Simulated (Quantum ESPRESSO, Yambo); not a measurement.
# InP (F-43m): Bethe-Salpeter spectra with Yambo, part 3 of 3

Wanted: excitons and ε₂ of InP (F-43m), with cost.

Quantum ESPRESSO 7.5 and Yambo 5.3.0; PBE and many-body steps on it, plane waves. Known limits of the many-body steps: not at the basis limit; exchange with frozen shells missing; mesh may overstate the screening; no spin-orbit coupling; coarse k mesh; bindings not settled in the k mesh.

So far. Step 10 (Finite momentum (q 3)): The lowest state lies at 1.772 eV.

The database entry behind the starting cell differs from later determinations by our own check (0.1 to 0.3 % short, probably kX units), so it need not match the best structure at ambient conditions.

**11. RPA with local fields (no direct term)**

Level of this step: Bethe-Salpeter equation on PBE with a scissors shift, plane waves, norm-conserving pseudopotentials (Yambo).

bse9.in

```
optics
bss
bse
em1s
dipoles
rim_cut
RandQpts= 1000000
RandGvec= 1 RL
Chimod= "HARTREE"
BSKmod= "HARTREE"
BSEmod= "resonant"
BSSmod= "h"
BSENGexx= 30 Ry
BSENGBlk= 6 Ry
% BSEQptR
 1 | 1 |
%
% BSEBands
 7 | 16 |
%
% BEnRange
 0 | 6 | eV
%
% BDmRange
 0.1 | 0.1 | eV
%
BEnSteps= 121
% BLongDir
 1 | 0 | 0 |
%
% BndsRnXs
 1 | 62 |
%
NGsBlkXs= 6 Ry
% LongDrXs
 1 | 1 | 1 |
%
% KfnQP_E
 0.337 | 1.0 | 1.0 |
%
BSHayTrs= -0.02
```

Run with:

```sh
$ OMP_NUM_THREADS=1 mpirun -n 8 yambo -F bse9.in -J bse9,bse3_W -C bse9 > bse9.log
```

Log:

```text
 Yambo, version 5.3.0

 [02] CORE Variables Setup
 =========================

  [... cell, symmetries and grids as in the set-up ...]

  [02.05] Energies & Occupations
  ==============================

  [X] === General ===
  [X] Electronic Temperature                        :  0.000000  0.000000 [eV K]
  [X] Bosonic    Temperature                        :  0.000000  0.000000 [eV K]
  [X] Finite Temperature mode                       : no
  [X] El. density                                   :  0.35762E+24 [cm-3]
[...]
=============================================

   [BSE] Exchange components :   965

   [08.01.06] Main kernel loop
   ===========================

  [08.02] BSE solver(s) @q1
  =========================

  [08.03] Haydock Solver in the optics basis @q1 using the hermitian scheme
  =========================================================================

  Accuracy (requested)      : -0.020000 [o/o]

  [WARNING] [EPS_extend] Possible inaccuracy in the EPS prolungation

  [WARNING] [EPS_extend] Possible inaccuracy in the EPS prolungation

  [WARNING] [EPS_extend] Possible inaccuracy in the EPS prolungation
  Iterations                :   35

 [11] Game Over & Game summary
```

Numbers from this step:

* transitions in the window: 1344
* direct gap of the transition levels: 1.046 eV

The program warns that the window of bands cuts a degenerate level, which breaks the symmetry of states and spectrum.

**12. Solver that the build lacks**

bse10.in

```
optics
bss
bse
em1s
dipoles
rim_cut
RandQpts= 1000000
RandGvec= 1 RL
Chimod= "HARTREE"
BSKmod= "SEX"
BSEmod= "resonant"
BSSmod= "s"
BSENGexx= 30 Ry
BSENGBlk= 6 Ry
% BSEQptR
 1 | 1 |
%
% BSEBands
 7 | 14 |
%
% BEnRange
 0 | 4 | eV
%
% BDmRange
 0.1 | 0.1 | eV
%
BEnSteps= 81
% BLongDir
 1 | 0 | 0 |
%
% BndsRnXs
 1 | 62 |
%
NGsBlkXs= 6 Ry
% LongDrXs
 1 | 1 | 1 |
%
% KfnQP_E
 0.337 | 1.0 | 1.0 |
%
WRbsWF
```

Run with:

```sh
$ OMP_NUM_THREADS=1 mpirun -n 8 yambo -F bse10.in -J bse10,bse3_W -C bse10 > bse10.log
```

Log:

```text
 Yambo, version 5.3.0

 [02] CORE Variables Setup
 =========================

  [... cell, symmetries and grids as in the set-up ...]

  [02.05] Energies & Occupations
  ==============================

  [X] === General ===
  [X] Electronic Temperature                        :  0.000000  0.000000 [eV K]
  [X] Bosonic    Temperature                        :  0.000000  0.000000 [eV K]
  [X] Finite Temperature mode                       : no
  [X] El. density                                   :  0.35762E+24 [cm-3]
  [X] Fermi Level                                   :  7.148146 [eV]

  [X] === Gaps and Widths ===
  [X] Conduction Band Min                           :  0.709402 [eV]
  [X] Valence Band Max                              :  0.000000 [eV]
  [X] Filled Bands                                  :   9
  [X] Empty Bands                                   :   10  123
  [X] Direct Gap                                    :  0.709402 [eV]
  [X] Direct Gap localized at k                     :  1
  [X] Indirect Gap                                  :  0.709402 [eV]
  [X] Indirect Gap between kpts                     :  1  1
  [X] Last valence band width                       :  2.910621 [eV]
  [X] 1st conduction band width                     :  3.585710 [eV]

 [03] Transferred momenta grid and indexing
 ==========================================

 IBZ Q-points                                      :   8
 BZ  Q-points                                      :   64

 K/Q-points units:
 rlu = crystal or reduced units; cc = cartesian coordinates; iku = interal k-units

 Q [1]          [rlu]:  0.000000  0.000000  0.000000
 Q [2]          [rlu]:  0.54193E-16  0.26437E-16  0.25000
 Q [3]          [rlu]: -0.10839E-15 -0.52875E-16 -0.50000
[...]
[K+QP] Fermi Level                                :  0.000000 [eV]

  [K+QP] === Gaps and Widths ===
  [K+QP] Conduction Band Min                        :  1.046402 [eV]
  [K+QP] Valence Band Max                           :  0.000000 [eV]
  [K+QP] Filled Bands                               :   9
  [K+QP] Empty Bands                                :   10  123
  [K+QP] Direct Gap                                 :  1.046402 [eV]
  [K+QP] Direct Gap localized at k                  :  1
  [K+QP] Indirect Gap                               :  1.046402 [eV]
  [K+QP] Indirect Gap between kpts                  :  1  1
  [K+QP] Last valence band width                    :  2.910621 [eV]
  [K+QP] 1st conduction band width                  :  3.585710 [eV]

  [coarse-grid] Minimum Bare Gap        [ev]:  0.709402
  [coarse-grid] Minimum Gap Correction  [ev]:  0.337000

  Eqp @ K [1]
   -14.247      -14.247      -14.247      -14.099      -14.099      -11.519     -0.44160E-09 -0.28339E-09
   0.000000  1.046402  4.425216  4.425216  4.425216  8.923203  9.749313  9.749313
   11.57361  11.57361  11.57361  14.26533  22.00671  22.00671  22.00671  24.45871
  Eqp @ K [2]
[...]
Eqp @ K [3]
[...]
Eqp @ K [4]
[...]
Eqp @ K [5]
[...]
[... 2 further k-points ...]
  Eqp @ K [8]
[...]
-2.91062   4.63211   4.71898   5.90883   6.54690  10.51830  11.59579  12.40666
   12.41750  14.85128  17.06854  17.71901  17.81966  17.95019  18.90495  19.38244

 [06] Dipoles
 ============

  [06.01] Setup: observables and procedures
  =========================================

  [WARNING] [r,Vnl^pseudo] included in position and velocity dipoles.

  [WARNING] In case H contains other non local terms, these are neglected

 [07] Static Dielectric Matrix
 =============================

    [08.01.05.02] Main kernel loop
    ==============================

    [08.01.05.03] Wave-Function Phases
    ==================================

    [BSE] WF phases found       :  52.79948 [o/o]

   [08.01.06] BSE solver(s) @q1
   ============================

 [11] Game Over & Game summary
```

The run ended normally, though the input holds a fault or crude settings.

The fault put into this input: solver that the build lacks.

**13. Empty states on the mesh, 6×6×6 mesh, 37 bands**

This step: Quantum ESPRESSO 7.5; DFT, PBE, plane waves, norm-conserving pseudopotentials.

pw.in

```
&control
  calculation = 'nscf'
  prefix = 'x'
  outdir = 'o'
  pseudo_dir = 'pseudo'
/
&system
  ibrav = 0
  nat = 2
  ntyp = 2
  ecutwfc = 62.0
  nbnd = 37
  force_symmorphic = .true.
/
&electrons
  conv_thr = 1e-9
  electron_maxstep = 80
  diago_full_acc = .true.
  diago_thr_init = 5e-6
/
ATOMIC_SPECIES
  In 114.82 In.upf
  P 30.974 P.upf
CELL_PARAMETERS angstrom
  -0.0000000000 2.9305000000 2.9305000000
  2.9305000000 -0.0000000000 2.9305000000
  2.9305000000 2.9305000000 -0.0000000000
ATOMIC_POSITIONS crystal
  In 0.0000000000 0.0000000000 0.0000000000
  P 0.2500000000 0.2500000000 0.2500000000
K_POINTS automatic
  6 6 6 0 0 0
```

Run with:

```sh
$ OMP_NUM_THREADS=1 mpirun -n 8 pw.x -nk 4 -in pw.in > pw.out
```

Log:

```text
[banner, memory and clock lines left out]
Program PWSCF v.7.5 starts

     Atomic positions and unit cell read from directory:
     o/x.save/

     Message from routine setup:
     using ibrav=0 with symmetry is DISCOURAGED, use correct ibrav instead

     bravais-lattice index     =            0
     lattice parameter (alat)  =       7.8317  a.u.
     unit-cell volume          =     339.6658 (a.u.)^3
     number of atoms/cell      =            2
     number of atomic types    =            2
     number of electrons       =        18.00
[...]
40.3962  40.9992  40.9992  42.0827  42.0828

          k = 0.1179 0.1179-0.1179 (  2788 PWs)   bands (ev):

[...]
38.7513  38.7513  38.9488  41.1583  41.3186

          k = 0.2357 0.2357-0.2357 (  2812 PWs)   bands (ev):

[...]
20.9947  22.1920  22.1920  22.7054  23.7198  23.7198  27.1446  30.3581
    30.3581  31.7509  32.0353  32.0353  32.7180  33.4013  33.4013  35.2504
    36.0478  38.3732  39.1845  39.1845  39.9310

          k =-0.3536-0.3536 0.3536 (  2788 PWs)   bands (ev):

     [... further k-points ...]

     highest occupied, lowest unoccupied level (ev):     7.1481    7.8575

     XML data file, pseudopotentials, collected wavefunctions
```

Elapsed: 2.7 s, on 8 MPI ranks; peak memory 0.37 GiB; 21 s of CPU time.

Numbers from this step:

| Quantity | Value |
| --- | --- |
| gap | 0.7094 eV |
| k of the valence top | 0, 0, 0 |
| k of the conduction bottom | 0, 0, 0 |
| least direct gap | 0.7094 eV |
| k points computed | 16 |
| lowest point of the top converged band, above the valence top | 31.30 eV |

On this mesh the gap is 0.709 eV.

**14. Conversion and set-up**

This step: Yambo 5.3.0; conversion and set-up on PBE, plane waves, norm-conserving pseudopotentials.

Run with:

```sh
$ (cd o/x.save; p2y > p2y.log; mv SAVE ../..); yambo > setup.log
```

Log:

```text
 Yambo, version 5.3.0

 [02] CORE Variables Setup
 =========================

  [02.01] Unit cells
  ==================

  Cell kind             :  FCC
  Atoms in the cell     :  In  P
  number of In atoms    :  1
  number of P  atoms    :  1

  List of atomic masses
  Mass of In    :  114.8200
  Mass of P     :  30.97400

  List of atomic coordinates    : [cc]
  In1       :  0.000000  0.000000  0.000000  order 1
  P1       :  2.768921  2.768921  2.768921  order 2

  Alat factors          :  5.537842  5.537842  5.537842 [a.u.]
  Direct lattice volume :  339.6658 [a.u.]
[...]
Q [ 1]         [rlu]:  0.000000  0.000000  0.000000
 Q [ 2]         [rlu]: -0.14276E-17 -0.14276E-17  0.16667
 Q [ 3]         [rlu]: -0.28552E-17 -0.28552E-17  0.33333
[...]
Q [ 8]         [rlu]: -0.10534E-16  0.16667     -0.33333
 Q [ 9]         [rlu]:  0.28552E-17  0.16667     -0.16667
 Q [10]         [rlu]:  0.11650E-18  0.33333      0.33333
     [... 4 further rows ...]
 Q [15]         [rlu]:  0.166667  0.333333 -0.333333
 Q [16]         [rlu]:  0.166667 -0.500000 -0.333333

  [03.01] X indexes
  =================

   [03.01.01] Sigma indexes
   ========================

 [06] Game Over & Game summary
```

**15. k mesh (6×6×6)**

This step: Bethe-Salpeter equation on PBE with a scissors shift, plane waves, norm-conserving pseudopotentials.

bse12.in

```
optics
bss
bse
em1s
dipoles
rim_cut
RandQpts= 1000000
RandGvec= 1 RL
Chimod= "HARTREE"
BSKmod= "SEX"
BSEmod= "resonant"
BSSmod= "h"
BSENGexx= 30 Ry
BSENGBlk= 4 Ry
% BSEQptR
 1 | 1 |
%
% BSEBands
 7 | 14 |
%
% BEnRange
 0 | 4 | eV
%
% BDmRange
 0.1 | 0.1 | eV
%
BEnSteps= 81
% BLongDir
 1 | 0 | 0 |
%
% BndsRnXs
 1 | 37 |
%
NGsBlkXs= 4 Ry
% LongDrXs
 1 | 1 | 1 |
%
% KfnQP_E
 0.337 | 1.0 | 1.0 |
%
BSHayTrs= -0.02
```

Run with:

```sh
$ OMP_NUM_THREADS=1 mpirun -n 8 yambo -F bse12.in -J bse12 -C bse12 > bse12.log
```

Log:

```text
 Yambo, version 5.3.0

 [02] CORE Variables Setup
 =========================

  [... cell, symmetries and grids as in the set-up ...]

  [02.05] Energies & Occupations
  ==============================

  [X] === General ===
  [X] Electronic Temperature                        :  0.000000  0.000000 [eV K]
  [X] Bosonic    Temperature                        :  0.000000  0.000000 [eV K]
  [X] Finite Temperature mode                       : no
  [X] El. density                                   :  0.35762E+24 [cm-3]
[...]
[BSE] WF phases found       :  66.76432 [o/o]

   [08.01.06] BSE solver(s) @q1
   ============================

   [08.01.07] Haydock Solver in the optics basis @q1 using the hermitian scheme
   ============================================================================

   Accuracy (requested)      : -0.020000 [o/o]

   [WARNING] [EPS_extend] Possible inaccuracy in the EPS prolungation

   [WARNING] [EPS_extend] Possible inaccuracy in the EPS prolungation

   [WARNING] [EPS_extend] Possible inaccuracy in the EPS prolungation

   [WARNING] [EPS_extend] Possible inaccuracy in the EPS prolungation
   Iterations                :   41

 [11] Game Over & Game summary
```

Numbers from this step:

* transitions in the window: 3240
* direct gap of the transition levels: 1.046 eV

Field along x; broadening 0.1 eV; transition window only. Limits: finite bands, cutoff and mesh; exchange with frozen shells missing; no spin-orbit coupling; exciton not shown settled in the k mesh. The ε₂ by photon energy; read off at these points:

| photon energy (eV) | BSE | no electron-hole interaction |
| --- | --- | --- |
| 0.00 | 0.527 | 0.404 |
| 0.15 | 0.688 | 0.513 |
| 0.30 | 0.956 | 0.687 |
| 0.40 | 1.25 | 0.870 |
| 0.55 | 2.11 | 1.35 |
| 0.70 | 4.49 | 2.51 |
| 0.85 | 14.8 | 6.37 |
| 0.95 | 33.6 | 15.7 |
| 1.10 | 12.8 | 23.4 |
| 1.25 | 4.34 | 6.16 |
| 1.40 | 2.42 | 2.66 |
| 1.50 | 1.99 | 1.91 |
| 1.65 | 1.85 | 1.47 |
| 1.80 | 2.18 | 1.43 |
| 1.95 | 3.24 | 1.71 |
| 2.05 | 4.98 | 2.18 |
| 2.20 | 14.1 | 4.03 |
| 2.35 | 32.9 | 12.1 |
| 2.50 | 16.9 | 18.0 |
| 2.60 | 26.4 | 12.4 |
| 2.65 | 31.3 | 14.3 |
| 2.75 | 16.9 | 26.3 |
| 2.90 | 6.06 | 12.5 |
| 3.05 | 4.13 | 4.81 |
| 3.15 | 4.53 | 3.70 |
| 3.30 | 10.0 | 4.42 |
| 3.40 | 14.0 | 7.94 |
| 3.45 | 10.7 | 10.7 |
| 3.60 | 7.46 | 6.16 |
| 3.70 | 11.0 | 5.43 |
| 3.85 | 19.3 | 7.80 |
| 3.95 | 33.5 | 11.0 |
| 4.00 | 29.6 | 15.4 |

The window of bands is narrower than in the first exciton run, so this row is not like for like with it.

The program warns that the window of bands cuts a degenerate level, which breaks the symmetry of states and spectrum.

**16. The runs together**

| run | mesh | transitions | broadening (eV) | direct gap (eV) | lowest state (eV) | binding (eV) | mesh cell's term (eV) | tallest peak (eV) | height |
| --- | --- | --- | --- | --- | --- | --- | --- | --- | --- |
| excitons | 4×4×4 | 1344 | 0.1 | 1.046 | 0.999 | 0.048 | 0.068 | 1.00 | 117 |
| levels from G0W0 | 4×4×4 | 960 | 0.1 | 1.046 | 1.000 | 0.047 | 0.068 | 1.00 | 115 |
| triplet (no exchange term) | 4×4×4 | 960 | 0.1 | 1.046 | 0.972 | 0.075 | 0.068 | - | - |
| beyond Tamm-Dancoff | 4×4×4 | 960 | 0.1 | 1.046 | 0.997 | 0.050 | 0.068 | 1.00 | 113 |
| finite momentum (q 2) | 4×4×4 | 960 | 0.1 | - | 1.555 | - | - | 3.85 | 7.77 |
| finite momentum (q 3) | 4×4×4 | 960 | 0.1 | - | 1.772 | - | - | 3.50 | 0.356 |
| RPA with local fields (no direct term) | 4×4×4 | 1344 | 0.1 | 1.046 | - | - | - | 1.05 | 97.9 |
| k mesh (6×6×6) | 6×6×6 | 3240 | 0.1 | 1.046 | - | - | - | 0.95 | 33.6 |

**17. What came out**

```json
{
  "excitons": "lowest state 0.999 eV (not settled in the k mesh)",
  "levels from G0W0": "lowest state 1.000 eV (not settled in the k mesh)",
  "triplet (no exchange term)": "lowest state 0.972 eV (not settled in the k mesh)",
  "beyond Tamm-Dancoff": "lowest state 0.997 eV (not settled in the k mesh)",
  "finite momentum (q 2)": "lowest state 1.555 eV (not settled in the k mesh)",
  "finite momentum (q 3)": "lowest state 1.772 eV (not settled in the k mesh)",
  "RPA with local fields (no direct term)": "tallest peak 1.1 eV",
  "k mesh (6×6×6)": "tallest peak 0.9 eV"
}
```

In words: On the 4×4×4 mesh the lowest exciton lies at 0.999 eV, 0.048 eV below the direct gap; one cell of the mesh carries a screened Coulomb term of 0.07 eV, so this binding is not shown settled. Levels from G0W0, against «excitons (4×4×4)»: the lowest state stays within 0.01 eV (keys changed: BSEBands, KfnQP_E, BEnRange, BEnSteps and the band window). Triplet (no exchange term), against «excitons (4×4×4)»: the lowest state moves by −0.027 eV (keys changed: BSEBands, BSENGexx, BEnRange, BEnSteps and the band window). Triplets are dark. Beyond Tamm-Dancoff, against «excitons (4×4×4)»: the lowest state stays within 0.01 eV (keys changed: BSEBands, BSEmod, BEnRange, BEnSteps and the band window). Finite momentum (q 2), against «excitons (4×4×4)»: the lowest state moves by +0.556 eV (keys changed: BSEBands, BSEQptR, BEnRange, BEnSteps and the band window). Finite momentum (q 3), against «excitons (4×4×4)»: the lowest state moves by +0.774 eV (keys changed: BSEBands, BSEQptR, BEnRange, BEnSteps and the band window). RPA with local fields (no direct term), against «excitons (4×4×4)»: the tallest peak goes from 1.00 eV to 1.05 eV (keys changed: BSKmod, BSSmod and BSHayTrs). k mesh (6×6×6), against «excitons (4×4×4)»: the tallest peak goes from 1.00 eV to 0.95 eV (keys changed: BndsRnXs, NGsBlkXs, BSEBands, BSENGBlk, BSSmod, BSHayTrs, BEnRange, BEnSteps, the mesh and the band window). A rigid shift treats all transitions alike. In the G0W0 table the openings from the upper filled bands to the empty bands at the same k run from +0.27 to +0.99 eV (median +0.68), where the shift is +0.34 eV, so peaks stand off by such differences. Lines within a few meV of each other can be one level split by numerical noise, or distinct levels. Screening is static and electronic alone, and only transitions inside the band window count. The 4×4×4 mesh is coarse for this cell, which bears on the long-range parts of exchange and screening. The norm-conserving file of at least one element keeps a d shell over frozen s and p shells of the same row. Exchange with those shells is missing from the self-energy, an error of 0.3 to 0.9 eV in cases checked, whose sign depends on which edge lies on those atoms. The RPA ε∞ on this mesh reaches over 25; with a narrow direct gap a coarse mesh can overstate it, and the correction is then too small. The many-body steps are scalar-relativistic: spin-orbit coupling is not in them.

[Paths, hosts, dates, memory and timing lines, banners, echoed tables and standing remarks are left out of the program output.]

[Logs are printed without paths, hosts, clocks, repeated set-up lines and the standing remarks that a program may print on its own settings, such as how far it seeks lower states.]

[Runs of the session that timed out or met a known fault of the program may be left out.]

[Hosts, paths, dates, database ids (printed as entryN), source tags and the programs' standing remarks are cut or masked in the printed files.]
